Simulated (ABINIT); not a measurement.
# CdS (Hawleyite): Raman and infrared activity

Aim: Raman and infrared lines of CdS (Hawleyite).

Program: ABINIT 10.8.3. Level of theory: DFT LDA, scalar-relativistic, plane waves, PseudoDojo norm-conserving pseudopotentials. Results are calculated unless marked as measured.

Most raw output is cut from this account.

### 1. The structure

It takes space group F-43m (No. 216, cubic). Conventional cell: a = 5.833 Å, b = 5.833 Å, c = 5.833 Å, α = 90.00°, β = 90.00°, γ = 90.00°. Nearest to Cd lie 4 S at 2.53 Å. S has 4 Cd at 2.53 Å nearest. Farther neighbours and most contacts between anions are not listed.

### 2. A first look

A first run with smearing and empty bands tells whether the crystal has a gap, which decides between fixed occupations and smearing later on.

File probe.abi:

```
# ground state
tolvrs 1.0d-08
prtden 1
prtwf 1

# basis, mesh and filling
ecut 47.0
ngkpt 6 6 6
nshiftk 1
shiftk 0.0 0.0 0.0
istwfk *1
occopt 7
tsmear 0.005
nband 20
nstep 100
diemac 9.0
prtebands 0
prtgsr 0

# cell and atoms
acell 3*1.0 Angstrom
rprim 
    -2.9165 0.0 2.9165
    0.0 2.9165 2.9165
    -2.9165 2.9165 0.0
ntypat 2
znucl 48 16
natom 2
typat 1 2
xred 
    0.0 0.0 0.0
    0.25 0.25 0.25
pp_dirpath "./pseudo"
pseudos "Cd.upf, S.upf"
```

Launch:

```
$ OMP_NUM_THREADS=1 mpirun -n 8 abinit probe.abi > probe.log
```

The job ended after 21 s (8 MPI ranks of Arm Neoverse N1, shared host; 2.7 min of CPU time).

Numbers from this step:

| Quantity | Value |
| --- | --- |
| volume per atom | 24.81 Å³ |
| pressure | -2.761 GPa |
| gap on the k-mesh | 0.8602 eV |

A gap of 0.86 eV opens on this mesh, so the crystal is taken as an insulator; the printed pressure holds the stress of the finite basis too.

### 3. Relaxing the cell and atoms

The harmonic expansion needs vanishing forces, and a free crystal bears no stress, so cell and atoms are brought to rest. Stress is more sensitive to the basis than forces are: the last 3 Ha under the cutoff are smoothed with ecutsm, and the cutoff is raised above that of the later runs.

File relax.abi:

```
# relaxation
ionmov 2
optcell 2
dilatmx 1.08
ntime 40
tolmxf 1.0d-05
tolvrs 1.0d-14
prtwf 0
prtden 0
chksymtnons 0

# basis, mesh and filling
ecut 57.0
ecutsm 3.0
ngkpt 8 8 8
nshiftk 1
shiftk 0.0 0.0 0.0
istwfk *1
occopt 1
nband 13
nstep 100
diemac 9.0
prtebands 0
prtgsr 0

# cell and atoms
acell 3*1.0 Angstrom
rprim 
    -2.9165 0.0 2.9165
    0.0 2.9165 2.9165
    -2.9165 2.9165 0.0
ntypat 2
znucl 48 16
natom 2
typat 1 2
xred 
    0.0 0.0 0.0
    0.25 0.25 0.25
pp_dirpath "./pseudo"
pseudos "Cd.upf, S.upf"
```

Launch:

```
$ OMP_NUM_THREADS=1 mpirun -n 8 abinit relax.abi > relax.log
```

Elapsed: 5.5 min, on 8 MPI ranks; 44 min of CPU time.

Relaxation path:

| step | energy less that of the first step (eV) | largest force (eV/Å) | volume (Å³) |
| --- | --- | --- | --- |
| 1 | 0.0000 | 0.0000 | 49.62 |
| 2 | -0.0050 | 0.0000 | 49.25 |
| 3 | -0.0147 | 0.0000 | 47.64 |
| 4 | -0.0147 | 0.0000 | 47.73 |
| 5 | -0.0147 | 0.0000 | 47.73 |

| conventional cell, symmetrised | before | after | change |
| --- | --- | --- | --- |
| a (Å) | 5.833 | 5.758 | -1.3 % |
| b (Å) | 5.833 | 5.758 | -1.3 % |
| c (Å) | 5.833 | 5.758 | -1.3 % |
| volume (Å³/atom) | 24.81 | 23.87 | -3.8 % |

The relaxed structure:

```xyz
2
Lattice="-2.8791 0.0000 2.8791 0.0000 2.8791 2.8791 -2.8791 2.8791 0.0000" Properties=species:S:1:pos:R:3 pbc="T T T"
Cd    0.0000    0.0000    0.0000
S    -1.4395    1.4395    1.4395
```

This step gave:

```
volume per atom : 23.87 Å³
pressure        : -1.66e-5 GPa
```

The volume changes by -3.8 % in this run and stands -3.8 % from the first cell.

### 4. Self-consistent run for the response

First-order wavefunctions inherit every error of the ground state, hence the very tight tolvrs. The mesh is shifted off Γ, since shifted meshes converge sums over the zone faster.

File gs.abi:

```
# ground state
tolvrs 1.0d-16
prtden 1
prtwf 1

# basis, mesh and filling
ecut 47.0
ngkpt 6 6 6
nshiftk 4
shiftk 
    0.5 0.5 0.5
    0.5 0.0 0.0
    0.0 0.5 0.0
    0.0 0.0 0.5
istwfk *1
occopt 1
nband 13
nstep 100
diemac 9.0
prtebands 0
prtgsr 0

# cell and atoms
acell 3*1.0 Angstrom
rprim 
    -2.879088923 0.0 2.879088923
    0.0 2.879088923 2.879088923
    -2.879088923 2.879088923 0.0
ntypat 2
znucl 48 16
natom 2
typat 1 2
xred 
    0.0 0.0 0.0
    0.25 0.25 0.25
pp_dirpath "./pseudo"
pseudos "Cd.upf, S.upf"
```

Launch:

```
$ OMP_NUM_THREADS=1 mpirun -n 8 abinit gs.abi > gs.log
```

It took 61 s on 8 MPI ranks; 8.1 min of CPU time.

Read from the output:

```yaml
pressure: -0.3708 GPa
```

The cell stands at -0.37 GPa: the relaxation ran with a smoothed and higher cutoff and on another k mesh.

### 5. Empty bands

Empty bands on the ground state's density check that the gap assumed so far is there in this cell.

File gap.abi:

```
# empty bands on the ground state's density
iscf -2
getden_filepath "gso_DEN"
tolwfr 1.0d-12
nbdbuf 2
prtwf 0

# basis, mesh and filling
ecut 47.0
ngkpt 8 8 8
nshiftk 1
shiftk 0.0 0.0 0.0
istwfk *1
occopt 1
nband 17
nstep 100
diemac 9.0
prtebands 0
prtgsr 0

# cell and atoms
acell 3*1.0 Angstrom
rprim 
    -2.879088923 0.0 2.879088923
    0.0 2.879088923 2.879088923
    -2.879088923 2.879088923 0.0
ntypat 2
znucl 48 16
natom 2
typat 1 2
xred 
    0.0 0.0 0.0
    0.25 0.25 0.25
pp_dirpath "./pseudo"
pseudos "Cd.upf, S.upf"
```

Launch:

```
$ OMP_NUM_THREADS=1 mpirun -n 8 abinit gap.abi > gap.log
```

The job ended after 21 s (8 MPI ranks; 2.7 min of CPU time).

Numbers from this step:

| Quantity | Value |
| --- | --- |
| gap on the k-mesh | 0.9440 eV |

In this cell the gap on the mesh is 0.94 eV, direct, so fixed occupations hold.

### 6. Zone-centre response

The derivative of the wavefunctions by k comes first, since the response to a field is built on it; then the field and the displacements that symmetry doesn't supply are solved at q = 0. By the 2n+1 theorem the first-order wavefunctions also give third derivatives: Raman tensors and the non-linear susceptibility.

It reads the wavefunctions written in step 4.

File dfpt_gamma.abi:

```
ndtset 3

# common to the responses
getwfk_filepath "gso_WFK"
kptopt 2
nqpt 1
qpt 0.0 0.0 0.0
asr 0
chneut 0

# d/dk
rfelfd1 2
rfdir1 1 1 1
iscf1 -3
tolwfr1 1.0d-20

# displacements, field
rfphon2 1
rfatpol2 1 2
rfdir2 1 1 1
rfelfd2 3
getddk2 1
tolvrs2 1.0d-10
prepanl2 1
prtden2 1

# third order
optdriver3 5
getden_filepath3 "gso_DEN"
get1den3 2
get1wf3 2
getddk3 1
d3e_pert1_elfd3 1
d3e_pert1_phon3 1
d3e_pert1_atpol3 1 2
d3e_pert1_dir3 1 1 1
d3e_pert2_elfd3 1
d3e_pert2_dir3 1 1 1
d3e_pert3_elfd3 1
d3e_pert3_dir3 1 1 1
usepead3 1
tolvrs3 1.0d-10

# basis, mesh and filling
ecut 47.0
ngkpt 6 6 6
nshiftk 4
shiftk 
    0.5 0.5 0.5
    0.5 0.0 0.0
    0.0 0.5 0.0
    0.0 0.0 0.5
istwfk *1
occopt 1
nband 13
nstep 100
diemac 9.0
prtebands 0
prtgsr 0

# cell and atoms
acell 3*1.0 Angstrom
rprim 
    -2.879088923 0.0 2.879088923
    0.0 2.879088923 2.879088923
    -2.879088923 2.879088923 0.0
ntypat 2
znucl 48 16
natom 2
typat 1 2
xred 
    0.0 0.0 0.0
    0.25 0.25 0.25
pp_dirpath "./pseudo"
pseudos "Cd.upf, S.upf"
```

Launch:

```
$ OMP_NUM_THREADS=1 mpirun -n 8 abinit dfpt_gamma.abi > dfpt_gamma.log
```

Elapsed: 74 min, on 8 MPI ranks; 9.5 h of CPU time.

This step gave:

```
miss of the charge sum rule                                       : 4.76e-4 e
largest acoustic frequency at the zone centre before the sum rule : 2.26 cm⁻¹
highest optical zone-centre mode (no LO-TO term)                  : 244.3 cm⁻¹
lowest optical zone-centre mode                                   : 244.3 cm⁻¹
mean high-frequency dielectric constant                           : 6.593
largest Born charge in size (third of the trace)                  : 2.134 e
```

Born charge (rows field, columns displacement), before the sum rule (e), principal values of the symmetric part by kind of site:

| atom | atoms with these values | low | middle | high | mean |
| --- | --- | --- | --- | --- | --- |
| Cd1 | 1 | 2.13 | 2.13 | 2.13 | 2.13 |
| S2 | 1 | -2.13 | -2.13 | -2.13 | -2.13 |

In full for Cd1:

```
2.13 0.00 0.00
0.00 2.13 0.00
0.00 0.00 2.13
```

High-frequency dielectric tensor:

```
6.59 0.00 0.00
0.00 6.59 0.00
0.00 0.00 6.59
```

The acoustic modes at Γ come out as far as 2.3 cm⁻¹ from zero, where they should vanish, a small numerical error; the Born charges miss their sum rule by 4.8e-4 e, which is good.

### 7. Modes with the sum rule

anaddb reads the merged derivatives, imposes the acoustic sum rule and charge neutrality, and adds the LO-TO term along chosen directions.

File anaddb.abi:

```
ddb_filepath "gamma_DDB"
output_file "anaddb.abo"
outdata_prefix "anaddb"
asr 1
chneut 1
enunit 2
eivec 1
nph1l 1
qph1l 0.0 0.0 0.0 1.0
dieflag 1
nph2l 3
qph2l 
    1.0 0.0 0.0 0.0
    0.0 0.0 1.0 0.0
    1.0 1.0 1.0 0.0
nlflag 1
ramansr 1
alphon 1
prtmbm 1
```

File mrgddb.in:

```
gamma_DDB
merged
3
dfpt_gammao_DS2_DDB
dfpt_gammao_DS3_DDB
gso_DDB
```

Launch:

```
$ mrgddb < mrgddb.in > mrgddb.log
$ OMP_NUM_THREADS=1 anaddb anaddb.abi > anaddb.log
```

It took 1.2 s on 1 thread.

Read from the output:

```yaml
mean_static_dielectric_constant: 9.747
highest_mode_moved_by_the_lo_to_term: 297.0 cm⁻¹
```

No LO-TO term; unit eigenvectors of the mass-weighted matrix, from anaddb's displacements. Modes at Γ, with each element's share of the kinetic energy:

| mode | frequency (cm⁻¹) | symmetry | Cd % | S % |
| --- | --- | --- | --- | --- |
| 1 | 0.0 | acoustic | 78 | 22 |
| 2 | 0.0 | acoustic | 78 | 22 |
| 3 | 0.0 | acoustic | 78 | 22 |
| 4 | 244.3 | T2 | 22 | 78 |
| 5 | 244.3 | T2 | 22 | 78 |
| 6 | 244.3 | T2 | 22 | 78 |

Displacements in mode 4 (244.3 cm⁻¹), the largest set to 1:
```
Cd1  0.00  0.00  0.29
S2   0.00  0.00 -1.00
```

Trace of the oscillator strength, degenerate modes summed. Infrared lines, with heights relative to the strongest:

| position (cm⁻¹) | lines merged | IR intensity, relative |
| --- | --- | --- |
| 244 | 3 | 100 |

From anaddb's Raman susceptibilities, degenerate modes summed; transverse modes, the longitudinal lines of polar modes are not listed. Raman lines, with heights relative to the strongest:

| position (cm⁻¹) | lines merged | Raman activity (Å⁴/amu), powder, relative |
| --- | --- | --- |
| 244 | 3 | 100 |

Static dielectric tensor (ions relaxed, fixed cell):

```
9.75 0.00 0.00
0.00 9.75 0.00
0.00 0.00 9.75
```

Non-linear optical d (pm/V). Tensor:

| field along | xx | yy | zz | yz | xz | xy |
| --- | --- | --- | --- | --- | --- | --- |
| x | 0 | 0 | 0 | -15.55 | 0 | 0 |
| y | 0 | 0 | 0 | 0 | -15.55 | 0 |
| z | 0 | 0 | 0 | 0 | 0 | -15.55 |

The rule moves no optical mode by more than 0.1 cm⁻¹.

### 8. What came out

```json
{"space group after relaxation": "F-43m", "volume per atom": "23.9 Å³", "highest optical zone-centre mode (no LO-TO term)": "244.3 cm⁻¹", "highest mode moved by the LO-TO term": "297.0 cm⁻¹", "mean high-frequency dielectric constant": "6.59", "largest Born charge in size (third of the trace)": "2.13 e", "mean static dielectric constant": "9.75", "imaginary optical modes at the zone centre (no q mesh in this session)": "none"}
```

**Reading.** The largest Raman activity of CdS (Hawleyite) lies at 244 cm⁻¹ and the strongest infrared line at 244 cm⁻¹ (transverse modes). At the LDA level the optical modes of CdS (Hawleyite) at the zone centre (no LO-TO term) lie at 244 cm⁻¹. The base run prints -0.37 GPa, mostly the error of a finite basis; the relaxation, with a smoothed and higher cutoff, had brought the cell to rest. Along the directions run, the highest mode that the macroscopic field moves lies at 297 cm⁻¹. Lattice motion raises the mean dielectric constant from 6.593 to 9.747. The Raman intensities rest on static tensors of the transverse modes; green light lies near or above this gap, where resonance changes them. The Born charge of Cd is 2.134 e against a formal charge of +2, close to the ionic value. The Lyddane-Sachs-Teller relation holds: (ωLO/ωTO)² is 1.48 and ε₀/ε∞ is 1.48. These are harmonic frequencies at zero temperature: anharmonic shifts and linewidths and thermal expansion are left out.

[Host names and launcher messages were left out of these logs when they were recorded.]

[Logs are printed without paths, hosts, clocks, repeated set-up lines and the standing remarks that a program may print on its own settings, such as how far it seeks lower states.]

[Hosts, paths, dates, database ids (printed as entryN), source tags and the programs' standing remarks are cut or masked in the printed files.]
